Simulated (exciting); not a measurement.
## Electron–core-hole interaction in the I L₃ spectrum of AgI

How far do the exchange and direct terms reshape the I L₃ edge of AgI?

Method: X-ray absorption, core-level Bethe-Salpeter equation, exchange and statically screened direct term, Tamm-Dancoff, all-electron LAPW+lo LDA, in exciting sodium.

### 1. Set-up

The structure is monoclinic, space group P2_1/m (No. 11). Conventional cell: a = 4.350 Å, b = 4.396 Å, c = 6.097 Å, α = 90.00°, β = 91.57°, γ = 90.00°. Nearest to I lie 6 Ag at 2.98 to 3.21 Å. Nearest to Ag lie 6 I at 2.98 to 3.21 Å. Farther neighbours and most contacts between anions are not listed.

Structure file:

```
I Ag
1.0
     4.34977    0.00000    0.00000
     0.00000    4.39637    0.00000
    -0.16733    0.00000    6.09481
I Ag
2 2
Direct
  0.28155 0.25000 0.74135
  0.71845 0.75000 0.25865
  0.81886 0.75000 0.77674
  0.18114 0.25000 0.22326
```

Differences between curves are given as r.m.s. difference over r.m.s. height.

### 2. Ground state

The species files are the program's own, with muffin-tin radii set in the input.

input.xml reads:

```
<input>
  <title>AgI</title>
  <structure speciespath="." autormt="false" epslat="1.0e-5">
    <crystal>
      <basevect>8.2198815625 0.0000000000 0.0000000000</basevect>
      <basevect>0.0000000000 8.3079295718 0.0000000000</basevect>
      <basevect>-0.3162022032 0.0000000000 11.5175254590</basevect>
    </crystal>
    <species speciesfile="I.xml" rmt="2.300">
      <atom coord="0.2815470000 0.2500000000 0.7413500000"/>
      <atom coord="0.7184530000 0.7500000000 0.2586500000"/>
    </species>
    <species speciesfile="Ag.xml" rmt="2.300">
      <atom coord="0.8188630000 0.7500000000 0.7767440000"/>
      <atom coord="0.1811370000 0.2500000000 0.2232560000"/>
    </species>
  </structure>
  <groundstate do="fromscratch" xctype="LDA_PW" ngridk="4 3 3" rgkmax="7" gmaxvr="14" nempty="8" swidth="0.001" maxscl="100" epsengy="1e-5"/>
</input>
```

Command:

```
$ OMP_NUM_THREADS=1 mpirun -n 4 exciting
```

Numbers of over 12 decimals in the logs are rounded to 6 here.

The program printed:

```text
EXCITING SODIUM started
********************************************************************************
* Ground-state run starting from atomic densities                              *
********************************************************************************
+ Starting initialization                                                      +
[... lattice and species ...]
 Spin treatment                             :    spin-unpolarised
 Number of Bravais lattice symmetries       :       4
[...]
valence-band maximum at    9      0.5000  0.0000  0.3333
     conduction-band minimum at    1      0.0000  0.0000  0.0000
+ Self-consistent loop stopped                                                 +
 STATE.OUT is written
********************************************************************************
* Groundstate module stopped                                                   *
********************************************************************************
 Total time spent (seconds)                 :        41.70
| EXCITING SODIUM stopped                                                      =
[key lines of the parts left out:]
Total energy                               :    -24851.44016718
Fermi energy                               :         0.14782705
```

Wall time 44 s (4 MPI ranks of Arm Neoverse V2, shared host).

The mesh shows a gap of 0.64 eV. Core levels (Dirac, from the valence top):

```
atom  level  energy (eV)
   I  2s1/2      -5080.6
   I  2p1/2      -4768.9
   I  2p3/2      -4470.6
   I  3s1/2      -1020.4
   I  3p1/2       -891.3
   I  3p3/2       -835.2
   I  3d3/2       -606.9
   I  3d5/2       -595.1
   I  4s1/2       -174.2
   I  4p1/2       -129.2
   I  4p3/2       -118.1
```

### 3. A richer basis for the empty states

Each species file gets more local orbitals, built from u and its energy derivative at 0.15 Ha and u at 0.9 Ha.

input.xml is that of step 2.

SPECIES.xml, added lines reads:

```
<lo l="L">  <!-- L = 0, 1, 2 -->
  <wf matchingOrder="0" trialEnergy="0.1500" searchE="false"/>
  <wf matchingOrder="1" trialEnergy="0.1500" searchE="false"/>
  <wf matchingOrder="0" trialEnergy="0.9000" searchE="false"/>
</lo>
```

Command:

```
$ OMP_NUM_THREADS=1 mpirun -n 4 exciting
```

The program printed:

```text
EXCITING SODIUM started
********************************************************************************
* Ground-state run starting from atomic densities                              *
********************************************************************************
+ Starting initialization                                                      +
[... lattice and species ...]
 Spin treatment                             :    spin-unpolarised
 Number of Bravais lattice symmetries       :       4
[...]
valence-band maximum at    9      0.5000  0.0000  0.3333
     conduction-band minimum at    1      0.0000  0.0000  0.0000
+ Self-consistent loop stopped                                                 +
 STATE.OUT is written
********************************************************************************
* Groundstate module stopped                                                   *
********************************************************************************
 Total time spent (seconds)                 :        40.94
| EXCITING SODIUM stopped                                                      =
[key lines of the parts left out:]
Total energy                               :    -24851.44082395
Fermi energy                               :         0.14809578
```

Elapsed: 42 s, on 4 MPI ranks.

Against the first ground state the total energy moves by -4 meV an atom and the gap by -0.01 eV.

### 4. Screening, kernels and BSE for I atom 1

The absorber has 3 Ag at 2.98 Å, 1 Ag at 3.18 Å and 2 Ag at 3.21 Å (distorted octahedral, site symmetry m).

Changes to input.xml since step 3:

```diff
@@ -17,3 +17,19 @@
   </structure>
-  <groundstate do="fromscratch" xctype="LDA_PW" ngridk="4 3 3" rgkmax="7" gmaxvr="14" nempty="8" swidth="0.001" maxscl="100" epsengy="1e-5"/>
+  <groundstate do="skip" xctype="LDA_PW" ngridk="4 3 3" rgkmax="7" gmaxvr="14" nempty="8" swidth="0.001" maxscl="100" epsengy="1e-5"/>
+  <xs xstype="BSE" ngridk="3 3 2" ngridq="3 3 2" vkloff="0.097 0.273 0.493" rgkmax="7" nempty="43" gqmax="3" lmaxapwwf="5" lmaxemat="3" broad="0.05659" tevout="true">
+    <energywindow intv="163.871 165.488" points="439"/>
+    <screening screentype="full" nempty="72"/>
+    <BSE xas="true" xasspecies="1" xasatom="1" xasedge="L3" bsetype="singlet" nstlxas="1 39"/>
+    <qpointset>
+      <qpoint>0 0 0</qpoint>
+    </qpointset>
+    <plan>
+      <doonly task="xsgeneigvec"/>
+      <doonly task="writepmatxs"/>
+      <doonly task="scrgeneigvec"/>
+      <doonly task="scrwritepmat"/>
+      <doonly task="screen"/>
+      <doonly task="scrcoulint"/>
+    </plan>
+  </xs>
 </input>
```

input.xml for the exchange start (cutoff and plan only) reads:

```
  gqmax="2"
  <plan>
    <doonly task="exccoulint"/>
  </plan>
```

input.xml for the last start (plan only) reads:

```
  <plan>
    <doonly task="bse"/>
  </plan>
```

Command:

```
$ OMP_NUM_THREADS=1 mpirun -n 4 exciting
$ OMP_NUM_THREADS=1 mpirun -n 4 exciting
$ OMP_NUM_THREADS=4 exciting
```

The program printed:

```text
| EXCITING SODIUM started for task xsgeneigvec ( 301)                          =
One-shot GS runs for BSE calculations
One-shot GS runs for k+qmt/2 grids
Info(xsgeneigvec): Generating eigenvectors for Q-point      1
Info(xsgeneigvec): Generation of eigenvectors finished
| EXCITING SODIUM started for task writepmatxs ( 320)                          =
Info(writepmatxs): Momentum matrix elements finished
| EXCITING SODIUM started for task scrgeneigvec ( 401)                         =
One-shot GS runs for BSE calculations
One-shot GS runs for k+qmt/2 grids
[...]
Info(setup_bse_block): Setting up RR part of hamiltonian
Info(setup_bse_block): Singlet spin state
Info(bse): Diagonalizing RR Hamiltonian (TDA)
Info(bse): Invoking Lapack routine ZHEEVR
      2808 eigen solutions found in the interval:
         i1=       1 i2=    2808
Info(bse): Writing excition energies and oscillator strengths to text file.
Info(makespectrum_dist): Making spectrum using formula for coupling with time reversed AR basis.
Info(makespectrum_dist): Using formalism for vanishing momentum transfer.
Info(writederived): Writing quantities derived from the macroscopic dielectric function.
Info(bselauncher): Spectrum finished for iqmt=  1
Info(bselauncher): All done for BSE type singlet
```

It took 8.1 min on 4 MPI ranks.

Wall time by task: xsgeneigvec 5.8 s, writepmatxs 5.6 s, scrgeneigvec 3.5 s, scrwritepmat 3.5 s, screen 73 s, scrcoulint 65 s, exccoulint 5.2 min, bse 14 s.

The I L₃ spectrum of I atom 1 (energy from the Kohn–Sham onset, core level to the lowest empty state found on the meshes used, 4471.16 eV; the ground-state mesh sets it, and the shifted mesh has its lowest transition 0.85 eV above it; Im ε scaled to the maximum of the singlet run; cut below the end of the band set):

```
E (eV)  isotropic  ε ∥ x  ε ∥ y
  -8.5       0.03   0.03   0.03
  -8.0       0.03   0.03   0.03
  -7.5       0.03   0.03   0.03
  -7.0       0.03   0.03   0.03
  -6.5       0.04   0.04   0.04
  -6.0       0.04   0.04   0.04
  -5.5       0.04   0.04   0.04
  -5.0       0.05   0.05   0.05
  -4.5       0.05   0.05   0.05
  -4.0       0.05   0.05   0.05
  -3.5       0.06   0.06   0.06
  -3.0       0.07   0.07   0.07
  -2.5       0.08   0.08   0.08
  -2.0       0.09   0.09   0.09
  -1.5       0.11   0.11   0.11
  -1.0       0.13   0.13   0.13
  -0.5       0.16   0.15   0.15
   0.0       0.19   0.19   0.19
   0.5       0.23   0.23   0.23
   1.0       0.27   0.28   0.28
   1.5       0.31   0.31   0.31
   2.0       0.35   0.35   0.34
   2.5       0.39   0.39   0.38
   3.0       0.44   0.45   0.44
   3.5       0.51   0.52   0.51
   4.0       0.59   0.59   0.59
   4.5       0.65   0.65   0.66
   5.0       0.70   0.69   0.70
   5.5       0.72   0.72   0.72
   6.0       0.73   0.73   0.71
   6.5       0.72   0.73   0.71
   7.0       0.72   0.73   0.71
   7.5       0.73   0.73   0.72
   8.0       0.75   0.75   0.75
   8.5       0.77   0.77   0.78
   9.0       0.80   0.80   0.81
   9.5       0.84   0.84   0.85
  10.0       0.89   0.89   0.90
  10.5       0.94   0.94   0.95
  11.0       0.97   0.98   0.99
  11.5       1.00   0.99   1.01
  12.0       1.00   0.99   1.00
  12.5       0.99   0.98   0.98
  13.0       0.97   0.97   0.95
  13.5       0.95   0.96   0.92
  14.0       0.94   0.95   0.90
  14.5       0.92   0.94   0.88
  15.0       0.90   0.91   0.87
  15.5       0.86   0.87   0.86
  16.0       0.83   0.82   0.85
  16.5       0.79   0.77   0.82
  17.0       0.75   0.73   0.79
  17.5       0.73   0.70   0.76
  18.0       0.72   0.69   0.74
  18.5       0.70   0.68   0.71
  19.0       0.67   0.66   0.67
```

Maxima (height): 11.8 eV (1.00).

The Hamiltonian has 2808 rows. The lowest groups of eigenvalues and the brightest ones, on the scale above (the program counts from the shifted mesh's onset, 0.85 eV higher). Core spinors bring spin-forbidden partners, so dark means forbidden by spin or by symmetry, and the shifted mesh splits states that symmetry would keep together:

```
energy (eV)  states within 10 meV  relative strength
      0.430                     4               0.40
      0.554                     4              0.016
      0.803                     4               0.58
      0.834                     4               0.45
      0.908                     4               0.11
      1.007                     4              0.039
      5.608                     4               0.78
     10.093                     4               0.74
     10.206                     4               0.85
     10.745                     4               0.83
     11.320                     4               1.00
     11.470                     4               0.74
     12.635                     4               0.74
```

### 5. Independent particles

Changes to input.xml since step 4:

```diff
@@ -21,3 +21,3 @@
     <screening screentype="full" nempty="72"/>
-    <BSE xas="true" xasspecies="1" xasatom="1" xasedge="L3" bsetype="singlet" nstlxas="1 39"/>
+    <BSE xas="true" xasspecies="1" xasatom="1" xasedge="L3" bsetype="IP" nstlxas="1 39"/>
     <qpointset>
@@ -26,8 +26,3 @@
     <plan>
-      <doonly task="xsgeneigvec"/>
-      <doonly task="writepmatxs"/>
-      <doonly task="scrgeneigvec"/>
-      <doonly task="scrwritepmat"/>
-      <doonly task="screen"/>
-      <doonly task="scrcoulint"/>
+      <doonly task="bse"/>
     </plan>
```

Command:

```
$ OMP_NUM_THREADS=4 exciting
```

The program printed:

```text
| EXCITING SODIUM started for task bse ( 445)                                  =
Info(bselauncher): Init time:    0.831582
Info(bselauncher): Setting up and diagonalizing BSE Hamiltonian.
Info(bselauncher): Using momentum transfer vectors from list :   1 to  1
Info(bselauncher): Distributing qmt-points over   1 processes.
Info(bselauncher): BSE type: IP
Info(bselauncher): Momentum transfer list index: iqmt=  1
Info(bselauncher): Momentum transfer: vqmtl=   0.000   0.000   0.000
Info(bse): Inspecting occupations...
Info(setranges_modxs): Number of non-reduced k-points:       18
[...]
highest unoccupied state:  75
  Opening gap with a scissor of:      0.000/H      0.000/eV
Info(select_transitions): Number of participating transitions:    2808
Info(bse): Selecting transitions...
Info(bse):bsegap (eV):  4472.009766
Info(bse): IP requested, nothing much to do
Info(bse): Writing excition energies and oscillator strengths to text file.
Info(makespectrum_dist): Making spectrum using formula for coupling with time reversed AR basis.
Info(makespectrum_dist): Using formalism for vanishing momentum transfer.
Info(writederived): Writing quantities derived from the macroscopic dielectric function.
Info(bselauncher): Spectrum finished for iqmt=  1
Info(bselauncher): All done for BSE type IP
```

Run time: 1.5 s. Hardware: 4 threads.

Maxima (height): 15.5 eV (1.02). The spectrum differs from the singlet run by 23 % r.m.s. Moving the earlier curve by +2.5 eV leaves 9 %. The highest maximum lies at 15.5 eV (1.02), against 11.8 eV (1.00).

### 6. Exchange alone

Changes to input.xml since step 5:

```diff
@@ -21,3 +21,3 @@
     <screening screentype="full" nempty="72"/>
-    <BSE xas="true" xasspecies="1" xasatom="1" xasedge="L3" bsetype="IP" nstlxas="1 39"/>
+    <BSE xas="true" xasspecies="1" xasatom="1" xasedge="L3" bsetype="RPA" nstlxas="1 39"/>
     <qpointset>
```

Command:

```
$ OMP_NUM_THREADS=4 exciting
```

The program printed:

```text
| EXCITING SODIUM started for task bse ( 445)                                  =
Info(bselauncher): Init time:    0.843179
Info(bselauncher): Setting up and diagonalizing BSE Hamiltonian.
Info(bselauncher): Using momentum transfer vectors from list :   1 to  1
Info(bselauncher): Distributing qmt-points over   1 processes.
Info(bselauncher): BSE type: RPA
Info(bselauncher): Momentum transfer list index: iqmt=  1
Info(bselauncher): Momentum transfer: vqmtl=   0.000   0.000   0.000
Info(bse): Inspecting occupations...
Info(setranges_modxs): Number of non-reduced k-points:       18
[...]
Info(setup_bse_block): Setting up RR part of hamiltonian
Info(setup_bse_block): Using RPA approximation
Info(bse): Diagonalizing RR Hamiltonian (TDA)
Info(bse): Invoking Lapack routine ZHEEVR
      2808 eigen solutions found in the interval:
         i1=       1 i2=    2808
Info(bse): Writing excition energies and oscillator strengths to text file.
Info(makespectrum_dist): Making spectrum using formula for coupling with time reversed AR basis.
Info(makespectrum_dist): Using formalism for vanishing momentum transfer.
Info(writederived): Writing quantities derived from the macroscopic dielectric function.
Info(bselauncher): Spectrum finished for iqmt=  1
Info(bselauncher): All done for BSE type RPA
```

Wall time 18 s (4 threads).

Maxima (height): 15.5 eV (1.02). The spectrum is that of the independent-particle run within 1 %.

### 7. Another input

In this try the input is made faulty on purpose, to show what that does.

Changes to input.xml since step 6:

```diff
@@ -20,4 +20,4 @@
     <energywindow intv="163.871 165.488" points="439"/>
-    <screening screentype="full" nempty="72"/>
-    <BSE xas="true" xasspecies="1" xasatom="1" xasedge="L3" bsetype="RPA" nstlxas="1 39"/>
+    <screening screentype="full" nempty="3"/>
+    <BSE xas="true" xasspecies="1" xasatom="1" xasedge="L3" bsetype="singlet" nstlxas="1 39"/>
     <qpointset>
@@ -26,3 +26,6 @@
     <plan>
-      <doonly task="bse"/>
+      <doonly task="scrgeneigvec"/>
+      <doonly task="scrwritepmat"/>
+      <doonly task="screen"/>
+      <doonly task="scrcoulint"/>
     </plan>
```

input.xml for the last start (plan only) reads:

```
  <plan>
    <doonly task="bse"/>
  </plan>
```

Command:

```
$ OMP_NUM_THREADS=1 mpirun -n 4 exciting
$ OMP_NUM_THREADS=4 exciting
```

The program printed:

```text
| EXCITING SODIUM started for task scrgeneigvec ( 401)                         =
One-shot GS runs for BSE calculations
One-shot GS runs for k+qmt/2 grids
Info(xsgeneigvec): Generating eigenvectors for Q-point      1
Using screening GS parameters.
Info(xsgeneigvec): Generation of eigenvectors finished
| EXCITING SODIUM started for task scrwritepmat ( 420)                         =
Info(writepmatxs): Momentum matrix elements finished
Info(scrwritepmat): Momentum matrix elements for screening finished
| EXCITING SODIUM started for task screen ( 430)                               =
[...]
Info(setup_bse_block): Setting up RR part of hamiltonian
Info(setup_bse_block): Singlet spin state
Info(bse): Diagonalizing RR Hamiltonian (TDA)
Info(bse): Invoking Lapack routine ZHEEVR
      2808 eigen solutions found in the interval:
         i1=       1 i2=    2808
Info(bse): Writing excition energies and oscillator strengths to text file.
Info(makespectrum_dist): Making spectrum using formula for coupling with time reversed AR basis.
Info(makespectrum_dist): Using formalism for vanishing momentum transfer.
Info(writederived): Writing quantities derived from the macroscopic dielectric function.
Info(bselauncher): Spectrum finished for iqmt=  1
Info(bselauncher): All done for BSE type singlet
```

Elapsed: 2 min, on 4 MPI ranks.

The input has a fault: far too few empty states in the screening. The spectrum differs from the singlet run by 12 % r.m.s. The highest maximum lies at 11.2 eV (1.00), against 11.8 eV (1.00). The first bright state moves from 0.43 to 0.33 eV. Too few states underscreen, so the attraction is too strong.

```
E (eV)  first run  this run
  -9.0       0.03      0.03
  -8.0       0.03      0.03
  -7.0       0.03      0.04
  -6.0       0.04      0.04
  -5.0       0.05      0.05
  -4.0       0.05      0.06
  -3.0       0.07      0.08
  -2.0       0.09      0.11
  -1.0       0.13      0.16
   0.0       0.19      0.25
   1.0       0.27      0.34
   2.0       0.35      0.43
   3.0       0.44      0.56
   4.0       0.59      0.73
   5.0       0.70      0.82
   6.0       0.73      0.82
   7.0       0.72      0.80
   8.0       0.75      0.82
   9.0       0.80      0.87
  10.0       0.89      0.95
  11.0       0.97      1.00
  12.0       1.00      0.97
  13.0       0.97      0.91
  14.0       0.94      0.85
  15.0       0.90      0.80
  16.0       0.83      0.72
  17.0       0.75      0.66
  18.0       0.72      0.62
  19.0       0.67      0.57
```

[end of part 1 of 2]

[Banner, clock and machine lines of the logs are left out without a mark of their own.]

[Logs are printed without paths, hosts, clocks, repeated set-up lines and the standing remarks that a program may print on its own settings, such as how far it seeks lower states.]

[Hosts, paths, dates, database ids (printed as entryN), source tags and the programs' standing remarks are cut or masked in the printed files.]
